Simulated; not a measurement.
# Band extrema and thermoelectric coefficients of Ga2O3

Aim: where do the bands of Ga2O3 have their extrema, how heavy are electrons and holes, and what Seebeck coefficient follows?

Main program and level: unnamed code; DFT PBEsol, scalar-relativistic, plane waves, PAW; PAW set soft_1.

**1. Starting point**

It takes space group Cmcm (No. 63, orthorhombic). The conventional cell has a = 2.820 Å, b = 9.394 Å, c = 7.284 Å, α = 90.00°, β = 90.00°, γ = 90.00°. Ga has 6 O at 1.96 to 2.17 Å nearest. Nearest to Ga lie 6 O at 1.98 to 2.08 Å. Nearest to O lie 4 Ga at 1.98 to 2.17 Å. Nearest to O lie 4 Ga at 1.96 to 2.08 Å. Farther neighbours and most contacts between anions are not listed.

**2. A first look on a coarse mesh**

A coarse mesh with broad smearing shows cheaply whether there is a gap and how far the cell is from rest. The later settings follow from it.

Contents of input.yaml:

```yaml
crystal:
  lattice:
    - [1.410195, -4.697196, 0.0]
    - [1.410195, 4.697196, 0.0]
    - [0.0, 0.0, 7.284028]
  atoms:
    - { symbol: Ga, position: [0.248024, 0.751976, 0.75] }
    - { symbol: Ga, position: [0.751976, 0.248024, 0.25] }
    - { symbol: Ga, position: [0.0, 0.0, 0.0] }
    - { symbol: Ga, position: [0.0, 0.0, 0.5] }
    - { symbol: O, position: [0.363125, 0.636875, 0.425233] }
    - { symbol: O, position: [0.636875, 0.363125, 0.574767] }
    - { symbol: O, position: [0.636875, 0.363125, 0.925233] }
    - { symbol: O, position: [0.363125, 0.636875, 0.074767] }
    - { symbol: O, position: [0.107034, 0.892966, 0.25] }
    - { symbol: O, position: [0.892966, 0.107034, 0.75] }
kpoints:
  mp_grid: { grid: [6, 6, 4] }
hamiltonian:
  xc: pbesol
  pseudopotentials: { kind: paw, paw: { folder: soft_1 }, xc_functional: pbe }
scf:
  occupations: { method: gaussian, width: 0.1 }
output:
  forces: true
  stress: true
  eigenvalues: true
basis:
  ecutwfc: 600.0
```

Run with:

```
> dft run input.yaml --threads 8 --pin off --max-ram 16384MiB --backend cpu --events-out ev --progress --plain --runs-dir out
```

Numbers of over 12 decimals in the logs are rounded to 6 here.

Output:

```text
Engine: dft, aarch64-unknown-linux-gnu
Pseudopotentials: kind: paw
Pseudopotential: Ga, paw, valence charge 13, recommended cutoff 420 eV (normal), soft_1/Ga.paw
Pseudopotential: O, paw, valence charge 6, recommended cutoff 420 eV (normal), soft_1/O.paw
Functional definition: PBEsol
  exchange = pbesol_x
  correlation = pbesol_c
Crystal: 10 atoms, lattice volume = 96.498 Å³
Basis set: ecut = 600 eV, 3263 PW (Γ), exchange–correlation on 80×80×120 points (8 copies of the dense FFT grid, shifted against one another)
Bands: 54, of which v1, the nominal top of the filled ones, is band 44 counted from 1 (43 counted from 0)
Symmetry: 8 space group operations
Space group: Cmcm (ITA 63), of the structure as read, at distance tolerance 4.6e-5 Å
k-points: 39 of 144
Non-local potential: Ga, projectors of the file, l = 0: 2, l = 1: 2, l = 2: 3, l = 3: 1
Non-local potential: O, projectors of the file, l = 0: 2, l = 1: 2, l = 2: 1
PAW form: soft (Blöchl's): semilocal exchange-correlation on the pseudo side does not see the compensation charge
PAW frozen core: Ga, regenerated for the run's functional, and the local potential with it (the file was generated under x = pbe(κ = 0.804, μ = 0.219515), c = pbe(β = 0.066725))
PAW frozen core: O, regenerated for the run's functional, and the local potential with it (the file was generated under x = pbe(κ = 0.804, μ = 0.219515), c = pbe(β = 0.066725))
PAW one-centre angular grid: Ga, 590 points (default); XC on 64 Gauss nodes
PAW one-centre angular grid: O, 110 points (default); XC on 64 Gauss nodes
Initial density: superposition of atomic densities (chi_scale 0.1, normalization cell, long waves kept (reshape's long-wave potential 0.01 eV rms))
Initial wavefunctions: pseudopotential atomic-orbital guess
Functional: x = pbesol(κ = 0.804, μ = 0.123457), c = pbesol(β = 0.046)
SCF iter   1: F=—  HF=-18341.242331 eV  |F-HF|=—  |Δ(HF+E_count)|=         —  Δρ=1.20e-1  dr2=5.39e0  ethr=3.10e-3  ⟨swp⟩=5.8  Hψ=7136  notcnv=0  defer=13
preconditioner: auto → Resta (q_TF=auto, 2.687 Å⁻¹)  ε∞=4.7  [insulator: Δε(μ)=1.432 eV  Ē_g=18.360 eV  σ=0.100 eV  W_gap=1.00  n_scr=30 (ndim 8)  ℏωp=35.5 eV  f_vac=0.000  D(μ)=0.00/eV (n_scr^D=0)  ε∞_Penn≈4.7]
SCF iter   2: F=—  HF=-18339.889240 eV  |F-HF|=—  |Δ(HF+E_count)|=    1.35e0  Δρ=5.72e-2  dr2=1.35e0  ethr=3.10e-3  ⟨swp⟩=2.0  Hψ=4130  notcnv=0  defer=199
SCF iter   3: F=—  HF=-18339.386398 eV  |F-HF|=—  |Δ(HF+E_count)|=   5.03e-1  Δρ=1.50e-2  dr2=1.18e-1  ethr=1.53e-3  ⟨swp⟩=2.0  Hψ=3580  notcnv=0  defer=199
SCF iter   4: F=—  HF=-18339.260658 eV  |F-HF|=—  |Δ(HF+E_count)|=   1.26e-1  Δρ=3.86e-3  dr2=8.44e-3  ethr=1.34e-4  ⟨swp⟩=2.0  Hψ=3939  notcnv=0  defer=199
SCF iter   5: F=—  HF=-18339.273085 eV  |F-HF|=—  |Δ(HF+E_count)|=   1.24e-2  Δρ=8.02e-4  dr2=3.48e-4  ethr=9.59e-6  ⟨swp⟩=2.0  Hψ=3221  notcnv=0  defer=82
automatic band count: iteration 5 solves 51 bands in place of 54: the levels show a gap, and the empty bands left out lie too high to hold charge; the band table lists the bands solved (type scf.n_extra_bands for more)
SCF iter   6: F=—  HF=-18339.273343 eV  |F-HF|=—  |Δ(HF+E_count)|=   2.59e-4  Δρ=1.71e-4  dr2=2.52e-5  ethr=3.95e-7  ⟨swp⟩=2.1  Hψ=3401  notcnv=0  defer=82
SCF iter   7: F=—  HF=-18339.273320 eV  |F-HF|=—  |Δ(HF+E_count)|=   2.35e-5  Δρ=1.03e-4  dr2=6.63e-6  ethr=2.86e-8  ⟨swp⟩=2.0  Hψ=3628  notcnv=0  defer=82
SCF iter   8: F=—  HF=-18339.273310 eV  |F-HF|=—  |Δ(HF+E_count)|=   9.53e-6  Δρ=2.74e-5  dr2=8.78e-7  ethr=7.53e-9  ⟨swp⟩=2.0  Hψ=3495  notcnv=0  defer=82
SCF iter   9: F=-18339.273310 eV  HF=-18339.273310 eV  |F-HF|=7.21e-9  |Δ(HF+E_count)|=   7.32e-8  Δρ=6.44e-6  dr2=4.32e-8  ethr=1.14e-10  ⟨swp⟩=8.8  Hψ=10010  notcnv=0
SCF 1 converged in 9 iterations: F = -18339.273310 eV  dr2 = 4.32e-8
  greatest PAW one-centre occupation: 0.997 electrons in one spin orbital (limit 2), on the Ga atom at site 2 (counted from 0), in its partial waves of l = 2
SCF converged after 9 iterations
Free energy (F): -18339.273310 eV
Harris-Foulkes:  -18339.273310 eV  (|F-HF|=7.21e-9)
Internal energy: -18339.273310 eV  (E = F + TS)
E sigma→0 (E₀):  -18339.273310 eV
Fermi energy:    10.350123 eV
--- Per-component energies (eV) ---
  E_band       = 0.647751
  E_kinetic    = 1454.223293
  E_local      = -6096.104796  (includes V_loc(G=0)·N_el)
  E_nonlocal   = -26.106046
  E_hartree    = 3694.407843
  E_xc         = -668.417117
  E_vxc        = -761.067449  (∫ρ·V_xc dr)
  E_paw        = -8790.493337  (= ΣΔE_a)
  E_vpaw       = -1959.111039  (= ΣTr[D̂ρ^β])
  E_aug_tail   = 0.001102  (compensation charges beyond the density's cutoff)
  E_ewald      = -7910.447896
  E_core_change = 3.663644  (= ΣΔE_core)
  E_smearing   = -0.000000  (= −TS)
  E_closure    = -0.000000  (closes the sum)
  Σ components = -18339.273310   (vs F -18339.273310, Δ=0.00e0)
--- Forces (eV/Å), atoms counted from 1 ---
  atom   1  Ga     0.00000000    -0.06120819    -0.00000000
  atom   2  Ga     0.00000000     0.06120819     0.00000000
  atom   3  Ga     0.00000000    -0.00000000     0.00000000
  atom   4  Ga    -0.00000000     0.00000000     0.00000000
  atom   5  O     -0.00000000    -0.07333914     0.00324756
  atom   6  O     -0.00000000     0.07333914    -0.00324756
  atom   7  O     -0.00000000     0.07333914     0.00324756
  atom   8  O     -0.00000000    -0.07333914    -0.00324756
  atom   9  O      0.00000000    -0.14654851    -0.00000000
  atom  10  O      0.00000000     0.14654851     0.00000000
  max |Σ_I F_I| component: 2.78e-17 eV/Å
--- Stress (GPa, compression-positive) ---
       -8.577598      -0.000000       0.000000
       -0.000000      -8.027406      -0.000000
        0.000000      -0.000000      -6.868684
  P = ⅓ Tr σ = -7.8246 GPa (-78.246 kbar)
--- Band table (eV; the first three rows and the last of 39) ---
  k-point 0: bands = [... 40 lower, 8.8810, 8.9302, 9.2467, 9.7577, 10.9288, 13.8178, 15.5474, 16.9216, ... 3 higher]
  k-point 1: bands = [... 40 lower, 8.8745, 8.9105, 8.9465, 9.2002, 11.6915, 13.6038, 15.5638, 16.8516, ... 3 higher]
  k-point 2: bands = [... 40 lower, 8.9103, 8.9103, 8.9278, 8.9278, 12.7980, 12.7980, 16.0591, 16.0591, ... 3 higher]
  k-point 38: bands = [... 40 lower, 9.0002, 9.0002, 9.1340, 9.1340, 13.9155, 13.9155, 15.1866, 15.1866, ... 3 higher]
```

It took 3.4 s on 8 threads of Arm Neoverse V1, shared host; peak memory 0.85 GiB.

Numbers from this step:

```
free energy                         : -18339.2733 eV
pressure                            : -7.825 GPa
energy per atom                     : -1833.9273 eV
volume per atom                     : 9.650 Å³/atom
VBM k                               : 0, 0.1667, 0
CBM k                               : 0, 0, 0
gap on the ground-state mesh        : 1.171 eV
direct gap on the ground-state mesh : 1.171 eV
```

Force by atom:

```
atom  x (eV/Å)  y (eV/Å)  z (eV/Å)   size
 Ga1     0.000    -0.061     0.000  0.061
 Ga2     0.000     0.061     0.000  0.061
 Ga3     0.000     0.000     0.000  0.000
 Ga4     0.000     0.000     0.000  0.000
  O5     0.000    -0.073     0.003  0.073
  O6     0.000     0.073    -0.003  0.073
  O7     0.000     0.073     0.003  0.073
  O8     0.000    -0.073    -0.003  0.073
  O9     0.000    -0.147     0.000  0.147
 O10     0.000     0.147     0.000  0.147
```

The cell starts stretched (-7.8 GPa), and the mesh shows a gap of 1.17 eV.

(Continued in part 2 of 5.)

[Launcher and loader lines and one remark on files are left out of these logs.]

[Logs are printed without paths, hosts, clocks, repeated set-up lines and the standing remarks that a program may print on its own settings, such as how far it seeks lower states.]

[Hosts, paths, dates, database ids (printed as entryN), source tags and the programs' standing remarks are cut or masked in the printed files.]
